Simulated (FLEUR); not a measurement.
# Collinear magnetic orders of CrPdO2 with FLEUR, part 2 of 3

Wanted: the moments of CrPdO2 and the energy of each order that was tried.

FLEUR MaX-R8.1; PBEsol with U = 3.5 eV on Cr d; all-electron FLAPW, Dirac cores, scalar-relativistic bands.

So far, largest spin moment in the muffin-tin sphere (μB): step 2 (start 1: ferro +) 2.87.

**3. Order 2, typed as antiferro q=(0,1/2,1/2) +-**

Another pattern of signs weighs the neighbour shells otherwise.

The cell is doubled to 8 atoms to hold this order. The mesh is halved along the doubled vector, so that both cells sample the same points. The k list default-1 (kpts.xml, not shown) is a Γ-centred 8×4×8 mesh.

inp.xml

```
<?xml version="1.0" encoding="UTF-8" standalone="no"?>
<fleurInput fleurInputVersion="0.39">
   <comment>
      CrPdO2
   </comment>
   <calculationSetup>
      <cutoffs Kmax="4.4" Gmax="13.2" GmaxXC="13.2" numbands="0"/>
      <scfLoop itmax="130" minDistance="0.0001" maxIterBroyd="15" imix="Anderson" alpha="0.05" precondParam="0.0" spinf="2.0" sdNocoIR="T"/>
      <coreElectrons ctail="T" frcor="F" kcrel="0" coretail_lmax="0"/>
      <xcFunctional name="PBEs" relativisticCorrections="F"/>
      <magnetism jspins="2"/>
      <soc l_soc="F" theta="0.0" phi="0.0" spav="F"/>
      <expertModes spex="0" secvar="F"/>
      <geometryOptimization l_f="F" forcealpha="1.0" forcemix="BFGS" epsdisp="0.00001" epsforce="0.00001"/>
      <ldaU l_linMix="F" mixParam="0.05" spinf="1.0"/>
   </calculationSetup>
   <cell>
      <bzIntegration valenceElectrons="84.0" mode="hist" fermiSmearingEnergy="0.00293995">
         <kPointListSelection listName="default-1"/>
         <xi:include xmlns:xi="http://www.w3.org/2001/XInclude" href="kpts.xml"> </xi:include>
      </bzIntegration>
      <xi:include xmlns:xi="http://www.w3.org/2001/XInclude" href="sym.xml"> </xi:include>
      <bulkLattice scale="1.0">
         <bravaisMatrix>
            <row-1>    2.7817832282459318     1.6060632956172374    11.3750129740966681</row-1>
            <row-2>   -5.5635664565296583     3.2121265911777828    22.7500259482122296</row-2>
            <row-3>   -2.7817832283026234    -1.6060632957873127    22.7500259481933362</row-3>
         </bravaisMatrix>
      </bulkLattice>
   </cell>
   <atomSpecies>
      <species name="Chromium (3.000" element="Cr" atomicNumber="24">
         <mtSphere radius="2.32" gridPoints="767" logIncrement="0.016"/>
         <atomicCutoffs lmax="8" lnonsphr="6"/>
         <electronConfig flipSpins="F">
            <coreConfig>(1s1/2) (2s1/2) (2p1/2) (2p3/2)</coreConfig>
            <valenceConfig>(3s1/2) (3p1/2) (3p3/2) (4s1/2) (3d3/2) (3d5/2)</valenceConfig>
            <stateOccupation state="(4s1/2)" spinUp="0.5" spinDown="0.5"/>
            <stateOccupation state="(3d3/2)" spinUp="1.0" spinDown="1.0"/>
            <stateOccupation state="(3d5/2)" spinUp="3.0" spinDown="0.0"/>
         </electronConfig>
         <energyParameters s="4" p="4" d="3" f="4"/>
         <ldaU l="2" U="3.5" J="0.0" l_amf="F"/>
         <lo type="SCLO" l="0" n="3" eDeriv="0"/>
         <lo type="SCLO" l="1" n="3" eDeriv="0"/>
      </species>
      <species name="Chromium (-3.000" element="Cr" atomicNumber="24">
         <mtSphere radius="2.32" gridPoints="767" logIncrement="0.016"/>
         <atomicCutoffs lmax="8" lnonsphr="6"/>
         <electronConfig flipSpins="F">
            <coreConfig>(1s1/2) (2s1/2) (2p1/2) (2p3/2)</coreConfig>
            <valenceConfig>(3s1/2) (3p1/2) (3p3/2) (4s1/2) (3d3/2) (3d5/2)</valenceConfig>
            <stateOccupation state="(4s1/2)" spinUp="0.5" spinDown="0.5"/>
            <stateOccupation state="(3d3/2)" spinUp="1.0" spinDown="1.0"/>
            <stateOccupation state="(3d5/2)" spinUp="0.0" spinDown="3.0"/>
         </electronConfig>
         <energyParameters s="4" p="4" d="3" f="4"/>
         <ldaU l="2" U="3.5" J="0.0" l_amf="F"/>
         <lo type="SCLO" l="0" n="3" eDeriv="0"/>
         <lo type="SCLO" l="1" n="3" eDeriv="0"/>
      </species>
      <species name="Palladium (Pd)" element="Pd" atomicNumber="46">
         <mtSphere radius="2.39" gridPoints="791" logIncrement="0.016"/>
         <atomicCutoffs lmax="8" lnonsphr="6"/>
         <electronConfig flipSpins="F">
            <coreConfig>(1s1/2) (2s1/2) (2p1/2) (2p3/2) (3s1/2) (3p1/2) (3p3/2) (4s1/2) (3d3/2) (3d5/2)</coreConfig>
            <valenceConfig>(4p1/2) (4p3/2) (5s1/2) (4d3/2) (4d5/2)</valenceConfig>
            <stateOccupation state="(5s1/2)" spinUp="0.500000" spinDown="0.500000"/>
            <stateOccupation state="(4d3/2)" spinUp="1.800000" spinDown="1.800000"/>
            <stateOccupation state="(4d5/2)" spinUp="2.700000" spinDown="2.700000"/>
         </electronConfig>
         <energyParameters s="5" p="5" d="4" f="4"/>
         <lo type="SCLO" l="1" n="4" eDeriv="0"/>
      </species>
      <species name="Oxygen (O)" element="O" atomicNumber="8">
         <mtSphere radius="1.31" gridPoints="433" logIncrement="0.024"/>
         <atomicCutoffs lmax="6" lnonsphr="4"/>
         <electronConfig flipSpins="F">
            <coreConfig>(1s1/2)</coreConfig>
            <valenceConfig>(2s1/2) (2p1/2) (2p3/2)</valenceConfig>
            <stateOccupation state="(2p1/2)" spinUp="0.666667" spinDown="0.666667"/>
            <stateOccupation state="(2p3/2)" spinUp="1.333333" spinDown="1.333333"/>
         </electronConfig>
         <energyParameters s="2" p="2" d="3" f="4"/>
      </species>
   </atomSpecies>
   <atomGroups>
      <atomGroup species="Chromium (3.000">
         <relPos label="                   1">1.000/2.000 .0000000000 1.000/2.000</relPos>
         <force calculate="T" relaxXYZ="TTT"/>
      </atomGroup>
      <atomGroup species="Chromium (-3.000">
         <relPos label="                   2">1.000/2.000 1.000/2.000 1.000/2.000</relPos>
         <force calculate="T" relaxXYZ="TTT"/>
      </atomGroup>
      <atomGroup species="Palladium (Pd)">
         <relPos label="                   3">.0000000000 .0000000000 .0000000000</relPos>
         <force calculate="T" relaxXYZ="TTT"/>
      </atomGroup>
      <atomGroup species="Palladium (Pd)">
         <relPos label="                   4">.0000000000 1.000/2.000 .0000000000</relPos>
         <force calculate="T" relaxXYZ="TTT"/>
      </atomGroup>
      <atomGroup species="Oxygen (O)">
         <relPos label="                   5">-.1113259100 .0000000000 -.1113259100</relPos>
         <relPos label="                   7">.1113259100 .0000000000 .1113259100</relPos>
         <force calculate="T" relaxXYZ="TTT"/>
      </atomGroup>
      <atomGroup species="Oxygen (O)">
         <relPos label="                   6">-.1113259100 1.000/2.000 -.1113259100</relPos>
         <relPos label="                   8">.1113259100 1.000/2.000 .1113259100</relPos>
         <force calculate="T" relaxXYZ="TTT"/>
      </atomGroup>
   </atomGroups>
   <output dos="F" band="F" slice="F">
      <bandDOS minEnergy="-.5*Htr" maxEnergy="0.5*Htr" sigma="0.015" storeEVData="T"/>
      <plotting iplot="0" polar="F">
         <plot TwoD="T" vec1="  1.0  0.0  0.0" vec2="  0.0  1.0  0.0" vec3="  0.0  0.0  1.0" zero="  0.0  0.0  0.0" file="plot"/>
      </plotting>
      <moessbauerParams electricFieldGradient="F" isomerShift="F" coreHyperfine="F" valenceHyperfine="F"/>
   </output>
</fleurInput>
```

crystal.txt

```
CrPdO2
&input film=F cartesian=F /
1.47205629008  0.84989209532  6.01939763970
-2.94411258018  1.69978419061  12.03879527941
-1.47205629011  -0.84989209541  12.03879527940
1.8897261246
1.0 1.0 1.0

8
24 0.50000000000  0.00000000000  0.50000000000 : 3.000
24 0.50000000000  0.50000000000  0.50000000000 : -3.000
46 0.00000000000  0.00000000000  0.00000000000
46 0.00000000000  0.50000000000  0.00000000000
8 0.88867409000  0.00000000000  0.88867409000
8 0.88867409000  0.50000000000  0.88867409000
8 0.11132591000  0.00000000000  0.11132591000
8 0.11132591000  0.50000000000  0.11132591000

&kpt div1=8 div2=4 div3=8 gamma=T /
```

The run is started by

```sh
> OMP_NUM_THREADS=1 inpgen -f crystal.txt > inpgen.log  # inp.xml is then edited as shown
> OMP_NUM_THREADS=1 mpirun -n 4 fleur_MPI > fleur.log
```

Output:

```text
[banner, memory and clock lines left out]
Welcome to FLEUR        (www.flapw.de)
      MaX-Release 8.1          (www.max-centre.eu)

 ========== k-point set info ==========
 Selected k-point list: default-1
 k-point list type: mesh
 8 x 4 x 8
 Number of k points: 132

 ------------Calculation Setup---------------------------
 Number of PE/node        :            4
 Number of OMP-threads    :            1
 k-points in parallel     :            4
 pe's per k-point         :            1
 No of k-point loops      :           33
 Eigenvalue solver        :       lapack
 Number of basis functions:          944
 Approximate size of matrices (H+S) per k-point:         0.013 GB
 no density matrix found ... skipping LDA+U
 Reset of history
 Iteration:     1   Distance:      41.61132562 me/bohr^3
 Iteration:     2   Distance:      33.38264539 me/bohr^3
 Iteration:     3   Distance:      28.55393374 me/bohr^3
 Iteration:     4   Distance:      26.27803265 me/bohr^3
 Iteration:     5   Distance:      12.69340796 me/bohr^3
 Iteration:     6   Distance:      11.91419665 me/bohr^3
 Iteration:     7   Distance:       3.66062734 me/bohr^3
 Iteration:     8   Distance:       2.42439989 me/bohr^3
 Iteration:     9   Distance:       3.02197243 me/bohr^3
 Iteration:    10   Distance:       2.53031770 me/bohr^3
 Iteration:    11   Distance:       1.31842839 me/bohr^3
 Iteration:    12   Distance:       1.10776726 me/bohr^3
 Iteration:    13   Distance:       0.21777201 me/bohr^3
 Iteration:    14   Distance:       0.18688009 me/bohr^3
 Iteration:    15   Distance:       0.09563769 me/bohr^3
 Iteration:    16   Distance:       0.02450462 me/bohr^3
 Iteration:    17   Distance:       0.02100962 me/bohr^3
 Iteration:    18   Distance:       0.01782483 me/bohr^3
 Iteration:    19   Distance:       0.00812206 me/bohr^3
 Iteration:    20   Distance:       0.00366478 me/bohr^3
 Iteration:    21   Distance:       0.00291314 me/bohr^3
 Iteration:    22   Distance:       0.00155480 me/bohr^3
 Iteration:    23   Distance:       0.00085830 me/bohr^3
 Iteration:    24   Distance:       0.00032737 me/bohr^3
 Iteration:    25   Distance:       0.00024997 me/bohr^3
 Iteration:    26   Distance:       0.00008117 me/bohr^3

 ********************************************************************
 Run finished successfully
 Stop message:
   all done
 ********************************************************************

--- out.xml (last complete iteration) ---
<iteration numberForCurrentRun="   26" overallNumber="   26">
         [... left out ...]
         <bandgap value="0.0000016896" units="eV"/>
         <sumValenceSingleParticleEnergies value="-36.2376026969" units="Htr"/>
         <FermiEnergy value="0.3158529322" units="Htr"/>
         <valenceDensity>
            <mtCharges spin="1">
               <mtCharge atomType="1" total="7.8046748" s="1.1475690" p="3.2052701" d="3.3645723" f="0.0637657"/>
               <mtCharge atomType="2" total="4.9807188" s="1.1323361" p="3.1858865" d="0.5726387" f="0.0642183"/>
               <mtCharge atomType="3" total="7.2414969" s="0.1430814" p="3.0999323" d="3.9632078" f="0.0255403"/>
               <mtCharge atomType="4" total="7.2501651" s="0.1450853" p="3.1004073" d="3.9690675" f="0.0258157"/>
               <mtCharge atomType="5" total="2.0799062" s="0.6404981" p="1.4359215" d="0.0030893" f="0.0003367"/>
               <mtCharge atomType="6" total="2.0741998" s="0.6398522" p="1.4301081" d="0.0037383" f="0.0004273"/>
            </mtCharges>
            <mtCharges spin="2">
               <mtCharge atomType="1" total="4.9807188" s="1.1323361" p="3.1858865" d="0.5726387" f="0.0642183"/>
               <mtCharge atomType="2" total="7.8046748" s="1.1475690" p="3.2052701" d="3.3645723" f="0.0637657"/>
               <mtCharge atomType="3" total="7.2501651" s="0.1450853" p="3.1004073" d="3.9690675" f="0.0258157"/>
               <mtCharge atomType="4" total="7.2414970" s="0.1430814" p="3.0999323" d="3.9632078" f="0.0255403"/>
               <mtCharge atomType="5" total="2.0741998" s="0.6398522" p="1.4301081" d="0.0037383" f="0.0004273"/>
               <mtCharge atomType="6" total="2.0799062" s="0.6404981" p="1.4359215" d="0.0030893" f="0.0003367"/>
            </mtCharges>
            <spinDependentCharge spin="1" total="42.0000000" interstitial="6.4147324" mtSpheres="35.5852676"/>
            <spinDependentCharge spin="2" total="42.0000000" interstitial="6.4147324" mtSpheres="35.5852676"/>
            <totalCharge value="84.0000000000"/>
         </valenceDensity>
         [... left out ...]
         <magneticMomentsInMTSpheres units="muBohr">
            <globalMagMoment atomType="1" vec="0.00000   0.00000   2.82396"/>
            <localMagMoment atomType="1" vec="0.00000   0.00000   2.82396"/>
            <globalMagMoment atomType="2" vec="0.00000   0.00000  -2.82396"/>
            <localMagMoment atomType="2" vec="0.00000   0.00000  -2.82396"/>
            <globalMagMoment atomType="3" vec="0.00000   0.00000  -0.00867"/>
            <localMagMoment atomType="3" vec="0.00000   0.00000  -0.00867"/>
            <globalMagMoment atomType="4" vec="0.00000   0.00000   0.00867"/>
            <localMagMoment atomType="4" vec="0.00000   0.00000   0.00867"/>
            <globalMagMoment atomType="5" vec="0.00000   0.00000   0.00571"/>
            <localMagMoment atomType="5" vec="0.00000   0.00000   0.00571"/>
            <globalMagMoment atomType="6" vec="0.00000   0.00000  -0.00571"/>
            <localMagMoment atomType="6" vec="0.00000   0.00000  -0.00571"/>
         </magneticMomentsInMTSpheres>
         [... left out ...]
         <totalEnergy value="   -12488.8434652002" units="Htr">
            <sumOfEigenvalues value="    -7395.3423632564">
               <coreElectrons value="-7359.1047605595"/>
               <valenceElectrons value="-36.2376026969"/>
            </sumOfEigenvalues>
            <densityCoulombPotentialIntegral value="-19813.1545423428"/>
            <densityEffectivePotentialIntegral value="-20353.7870420851"/>
            <chargeDenXCDenIntegral value="-412.0828703860"/>
            <FockExchangeEnergyValence value="0.0000000000"/>
            <FockExchangeEnergyCore value="0.0000000000"/>
         [... left out ...]
            <dftUCorrection value="-0.3632676771"/>
            <tkbTimesEntropy value="0.0019016159"/>
            <freeEnergy value="-12488.8453668161"/>
            <extrapolationTo0K value="-12488.8444160081"/>
         </totalEnergy>
         [... left out ...]
         <ldaUDensityMatrixConvergence>
            <distance spin="1" distance="0.000005"/>
            <distance spin="2" distance="0.000005"/>
         </ldaUDensityMatrixConvergence>
         <densityConvergence units="me/bohr^3">
            <chargeDensity spin="1" distance="0.0000427013"/>
            <chargeDensity spin="2" distance="0.0000427062"/>
            <overallChargeDensity distance="0.0000811746"/>
            <spinDensity distance="0.0000265543"/>
         </densityConvergence>
      </iteration>
```

Wall time 16 min (4 MPI ranks of Intel Xeon Platinum 8488C (Sapphire Rapids), shared host); peak memory 0.95 GiB; 63 min of CPU time.

Spin moment in the muffin-tin sphere by atom:

| atom | spin moment in the muffin-tin sphere (μB) |
| --- | --- |
| Cr1 | 2.82 |
| Cr2 | -2.82 |
| Pd3 | -0.01 |
| Pd4 | 0.01 |
| O5 | 0.01 |
| O6 | -0.01 |
| O7 | 0.01 |
| O8 | -0.01 |

Read from the output:

- free energy: -339838.7950 eV
- program's band gap on this mesh (in a metal only a level spacing): 1.69e-6 eV
- magnetization: 0 μB
- final state: antiferromagnetic

It lies 5.28 meV a seeded atom under the first start, and its largest moment is 2.82 μB against 2.87 μB.

(Continued in part 3 of 3.)

[Logs and program files are shortened in this print: banners, set-up blocks, solver, clock and traceback lines can be left out without a mark of their own.]

[Logs are printed without paths, hosts, clocks, repeated set-up lines and the standing remarks that a program may print on its own settings, such as how far it seeks lower states.]

[Hosts, paths, dates, database ids (printed as entryN), source tags and the programs' standing remarks are cut or masked in the printed files.]

[Where a cell is said to come from a database of computed structures, the database is the Materials Project.]
